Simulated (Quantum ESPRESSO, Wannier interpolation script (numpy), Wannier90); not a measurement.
# Fe: Hall response under strain, part 3 of 3

Aim: follow the Hall conductivities of Fe as the cell is strained.

Quantum ESPRESSO and Wannier90; PBE, plane waves, spinors with spin–orbit coupling; Wannier interpolation.

So far. Step 6 (Interpolation on dense meshes): On the meshes from coarse to fine the spin Hall component z:xy at 300 K reads 35, 23 and 23 (hbar/e) S/cm. The value is small. Step 7 (The state with spin–orbit coupling, Quantum ESPRESSO): The run ends ferromagnetic, in the typed pattern.

The database entry behind the starting cell differs from later determinations by our own check (an axis about 0.7 % long against later determinations), so it need not match the best structure at ambient conditions.

## (9) Interpolation on dense meshes

Level of this step: Wannier interpolation of PBE plane-wave DFT on spinors with spin-orbit coupling, PseudoDojo norm-conserving fully relativistic potentials; rigid bands, intrinsic parts; majority spin along the axis (Wannier interpolation script (numpy)).

The same sums are made on Wannier90's model.

Contents of berry.in:

```
seed = w
model = wannier90
reduce_mesh = true
fermi_energy = 18.67414
temperature = 300
threads = 8
electrons = 8
moments = 0.000 0.000 2.222
meshes = 49 49 49  105 105 105  154 154 154
outer_window = 10.01 70.84
frozen_window = 10.01 21.67
l_leaves_out = 2  # p shells of the metals
broadening = 0.2
plane = -0.5 -0.5 -0.0  1 0 0  0 1 0
plane_points = 61
node_window = 0.2
node_mesh = 14
```

The run is started by

```bash
> python berry.py berry.in
```

What it wrote:

```text
Wannier interpolation of Berry-phase quantities

 bands 38, functions 18, k-points 343 (7 7 7), neighbours 12
 states in the outer window: 30 to 37; frozen: 10 to 12
 subspace: Omega_I = 9.8733 A^2 [...]; least singular value of the projections 2.31e-01; [...]; share on the trial orbitals 0.9851
 total spread 16.0486 A^2
   n      centre (A)                     spread (A^2)
   1    0.0000    0.0000    0.0000     1.2756
   2    0.0000    0.0000    0.0000     1.3053
   3    0.0000    0.0000    0.0000     1.4133
   4    0.0000    0.0000    0.0000     1.4499
   5    0.0000    0.0000    0.0000     1.4133
   6    0.0000    0.0000    0.0000     1.4499
[...]
sums are averaged over 16 operations of the point group (8 with time reversal)
 Fermi level of the model for 8 electrons at 300 K: 18.6711 eV (-3 meV from the typed one)
 model ready after 7 s

 anomalous Hall conductivity at the Fermi level (S/cm)
   mesh            T = 0: yz          zx          xy    |  T: yz          zx          xy       seconds   points summed
   49   49   49          0.0         0.0      -770.1  |         0.0         0.0      -732.9       9.3    117649
  105  105  105          0.0         0.0      -731.1  |         0.0         0.0      -541.3       8.4     98784
  154  154  154          0.0         0.0      -712.4  |         0.0         0.0      -678.4      22.9    286062
 mesh 49 49 49: spin Hall z:xy x:yz y:zx     123.5     542.3     536.8; orbital    2132.3    2122.8    2151.4; Nernst   0.000   0.000  -0.016
 mesh 105 105 105: spin Hall z:xy x:yz y:zx     119.7     523.5     529.0; orbital    2122.3    2124.3    2127.7; Nernst   0.000   0.000  -3.683
 mesh 154 154 154: spin Hall z:xy x:yz y:zx     124.8     615.2     629.2; orbital    2124.7    2127.8    2128.7; Nernst   0.000   0.000  -0.693
 largest part removed by the averaging on the shifted mesh 49 49 49 (noise of model and mesh): ahc 11, shc 77, ohc 14

 at the Fermi level, T = 300 K: states below 8.000, density of states 0.975 /eV a cell
 anomalous Nernst conductivity yz zx xy (A/(m K)):     0.000     0.000    -0.693
 plasma energies xx yy zz (eV):    6.533    6.533    6.514
 spin moment of the model (muB):    0.000    0.000    2.207
 orbital moment about the atoms (muB):   0.0000   0.0000   0.0542
 spin Hall conductivity ((hbar/e) S/cm); rows current, columns field
   x         0.0        0.0        0.0
             0.0        0.0      615.2
             0.0     -629.2        0.0
   y         0.0        0.0     -615.2
             0.0        0.0        0.0
           629.2        0.0        0.0
   z         0.0      124.8        0.0
          -124.8        0.0        0.0
             0.0        0.0        0.0
 orbital (atom-centred) Hall conductivity ((hbar/e) S/cm); rows current, columns field
   x         0.0        0.0        0.0
             0.0        0.0     2127.8
             0.0    -2128.7        0.0
   y         0.0        0.0    -2127.8
             0.0        0.0        0.0
          2128.7        0.0        0.0
   z         0.0     2124.7        0.0
         -2124.7        0.0        0.0
             0.0        0.0        0.0
[...]
curvature map on 61 x 61 points: largest |Omega| x y z (A^2)        2.4        2.4       10.5

 touching points of neighbouring bands within 0.2 eV: 14 found (3 s; the search isn't exhaustive)
    k (fractional)              lower band  E-EF (eV)  Chern number
   0.2444  -0.2444   0.4128        7      -0.017 line or unresolved
  -0.2444   0.2444   0.4128        7      -0.017 line or unresolved
  -0.4723  -0.4723   0.4723        6       0.092       +1
   0.4433  -0.4433   0.2584        7       0.123 line or unresolved
   0.4011  -0.4011   0.2375        7      -0.082 line or unresolved
  -0.4011   0.4011   0.2375        7      -0.082 line or unresolved
  -0.2602   0.2602   0.4484        7       0.142 line or unresolved
   0.2602  -0.2602   0.4484        7       0.142 line or unresolved
   0.2323   0.2323  -0.2323        9      -0.017 line or unresolved
  -0.2248   0.2248  -0.2545        9       0.043 line or unresolved
   0.2248  -0.2248  -0.2545        9       0.043 line or unresolved
  -0.2323  -0.2323   0.2323        9      -0.017 line or unresolved
   0.2722  -0.2722  -0.2206        9       0.148 line or unresolved
  -0.2722   0.2722  -0.2206        9       0.148 line or unresolved

 done after 53 s
```

Run time: 53 s. Hardware: 8 threads of Intel Xeon at 2.60GHz (Ice Lake), shared host; peak memory 0.49 GiB.

The model follows the run's bands within 1.5 eV of the Fermi energy to 7.1 meV r.m.s. and 42 meV at worst, inside the 50 and 400 meV that were set as limits.

On the meshes from coarse to fine the Hall conductivity along the spin axis at 300 K reads -733, -541 and -678 S/cm. The last step changes it by about 20 %, so the sum is not converged.

On the meshes from coarse to fine the spin Hall component z:xy at 300 K reads 124, 120 and 125 (hbar/e) S/cm. The last step changes it by about 4 %.

## (10) The other members

The remaining members follow the same steps, on meshes that follow the cell. Their meshes and the values on the three meshes of the zone sum are listed; a run whose values don't stand shows the reason.

```
                 run  SCF mesh  Wannier mesh   finest sum  net moment (μB)  Hall value where the run is magnetic, else spin Hall, on the three meshes
volume strain -0.030  10×10×10         7×7×7  154×154×154             2.20                                                           -772, -745, -755
volume strain +0.030  10×10×10         7×7×7  154×154×154             2.49                                                           -346, -369, -350
volume strain +0.060  10×10×10         7×7×7  154×154×154             2.64                                                           -220, -237, -226
```

## (11) Trends

```
                 run  Hall conductivity along the spin axis (S/cm)  spin Hall conductivity ((hbar/e) S/cm)  miss along the path near the Fermi energy, r.m.s. (eV)
          unstrained                                          -773                                      23                                                  0.0071
volume strain -0.060                                          -678                                     125                                                  0.0071
volume strain -0.030                                          -755                                     110                                                  0.0068
volume strain +0.030                                          -350                                       0                                                  0.0081
volume strain +0.060                                          -226                                     -51                                                   0.008
```

The runs together. The anomalous Hall conductivity by shift of the Fermi energy, zero at the neutral filling:

| shift of the Fermi energy (eV) | unstrained (S/cm) | volume strain -0.060 (S/cm) | volume strain -0.030 (S/cm) | volume strain +0.030 (S/cm) | volume strain +0.060 (S/cm) |
| --- | --- | --- | --- | --- | --- |
| -1.4 | 287 | -187 | 495 | 66.4 | -660 |
| -1.2 | -589 | -1063 | -1022 | -1237 | -1857 |
| -1.0 | -1623 | -1235 | -1422 | -481 | -81 |
| -0.8 | 461 | 376 | 414 | 393 | -17.8 |
| -0.6 | 180 | 6.80 | 292 | -114 | -305 |
| -0.4 | -206 | -486 | -293 | -13.9 | -97.1 |
| -0.2 | -456 | -624 | -730 | -376 | -207 |
| 0.0 | -773 | -678 | -755 | -350 | -226 |
| 0.2 | -544 | -602 | -650 | -465 | -486 |
| 0.4 | -423 | -520 | -424 | -450 | -454 |
| 0.6 | -373 | -403 | -392 | -380 | -393 |
| 0.8 | -361 | -370 | -375 | -334 | -321 |
| 1.0 | -344 | -378 | -355 | -336 | -314 |
| 1.2 | -341 | -388 | -375 | -323 | -305 |
| 1.4 | -383 | -410 | -398 | -353 | -332 |

## (12) Results

| Property | Result |
| --- | --- |
| Hall conductivity along the spin axis, unstrained | -773 S/cm |
| Hall conductivity along the spin axis, volume strain -0.060 | -678 S/cm, in doubt |
| Hall conductivity along the spin axis, volume strain -0.030 | -755 S/cm |
| Hall conductivity along the spin axis, volume strain +0.030 | -350 S/cm |
| Hall conductivity along the spin axis, volume strain +0.060 | -226 S/cm |

In words: The Hall conductivity along the spin axis spans -773 to -226, but some of these values are in doubt, so no trend is shown. In doubt for unstrained: the spin Hall value (on the coarsest mesh the averaging over the point group removed a part that isn't small against it). In doubt for volume strain -0.060: the Hall value (not converged in the mesh) and the spin Hall value (on the coarsest mesh the averaging over the point group removed a part that isn't small against it). In doubt for volume strain -0.030: the spin Hall value (on the coarsest mesh the averaging over the point group removed a part that isn't small against it). In doubt for volume strain +0.030: the spin Hall value (on the coarsest mesh the averaging over the point group removed a part that isn't small against it). In doubt for volume strain +0.060: the spin Hall value (on the coarsest mesh the averaging over the point group removed a part that isn't small against it). The net moments of the self-consistent runs, an atom, are 2.32 μB (unstrained), 2.15 μB (volume strain -0.060), 2.20 μB (volume strain -0.030), 2.49 μB (volume strain +0.030) and 2.64 μB (volume strain +0.060). The last mesh step of the sums reaches 137 S/cm, and differences under that aren't resolved. Only the intrinsic part is computed; wherever there are carriers, scattering adds side-jump and skew parts of either sign. The typed magnetic state was kept.

[Logs and program files are shortened in this print: banners, set-up blocks, solver, clock and traceback lines can be left out without a mark of their own.]

[Logs are printed without paths, hosts, clocks, repeated set-up lines and the standing remarks that a program may print on its own settings, such as how far it seeks lower states.]

[Hosts, paths, dates, database ids (printed as entryN), source tags and the programs' standing remarks are cut or masked in the printed files.]

[Where a cell is said to come from a database of computed structures, the database is the Materials Project.]

[Lattice constants of own cells that a recipe calls measured were typed without a cited source.]

[This study's Quantum ESPRESSO runs used version 7.5.]
